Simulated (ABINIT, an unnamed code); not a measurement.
Computed results, one entry a study.

```xyz
3
Lattice="3.948 0.000 0.000 -1.974 3.419 0.000 0.000 0.000 5.112" Properties=species:S:1:pos:R:3 pbc="T T T" subject="Selenium (P3_121): zone-centre phonons" method="DFT LDA, scalar-relativistic, plane waves, HGH norm-conserving pseudopotentials" program="ABINIT 10.8.3" settings_of_one_run="cutoff 20 Ha, 10×10×6 k-mesh, nonlocal form Legendre, Gaussian occupations, smearing width 0.001 Ha, q point (0, 0, 0), tolvrs 1.00e-10" notes="The program’s warnings: Pseudopotential file pspxc: 1, not equal TO input ixc: 7 
. A gap of 0.68 eV stands on the final mesh although smearing was kept, so ε∞, Born charges and the LO-TO term are missing. These are harmonic frequencies at zero temperature: anharmonic shifts and linewidths and thermal expansion are left out." space_group_after_relaxation="P3_121" volume_per_atom="23.0 Å³" gap_on_the_k_mesh="0.676 eV" highest_optical_zone_centre_mode_no_lo_to_term="196.9 cm⁻¹" lowest_optical_zone_centre_mode="135.6 cm⁻¹" imaginary_optical_modes_at_the_zone_centre_no_q_mesh_in_this_session="none"
Se    1.008    0.000    1.704
Se   -0.504    0.873    3.408
Se    1.470    2.546    0.000
```

Measured cost of this study's runs, whether or not they are used above (LDA, Se, 3 atoms), on shared hosts:

| program | run | k-mesh | cutoff | hardware | runs | wall time |
| --- | --- | --- | --- | --- | --- | --- |
| unnamed code | SCF | 6×6×4 | 1170.1 eV | 4 threads of Intel Xeon Platinum 8559C (Emerald Rapids) | 1 | 2.7 s |
| unnamed code | cell relaxation | 6×6×6 | 1170.1 eV | 4 threads of Intel Xeon Platinum 8559C (Emerald Rapids) | 1 | 30 s |
| unnamed code | cell relaxation | 9×9×6 | 1170.1 eV | 4 threads of Intel Xeon Platinum 8559C (Emerald Rapids) | 1 | 18 s |

Each time is that of one step. Some steps read the files of earlier runs, which need not all be listed here.

[Host names and launcher messages were left out of these logs when they were recorded.]

[Logs are printed without paths, hosts, clocks, repeated set-up lines and the standing remarks that a program may print on its own settings, such as how far it seeks lower states.]

[Hosts, paths, dates, database ids (printed as entryN), source tags and the programs' standing remarks are cut or masked in the printed files.]
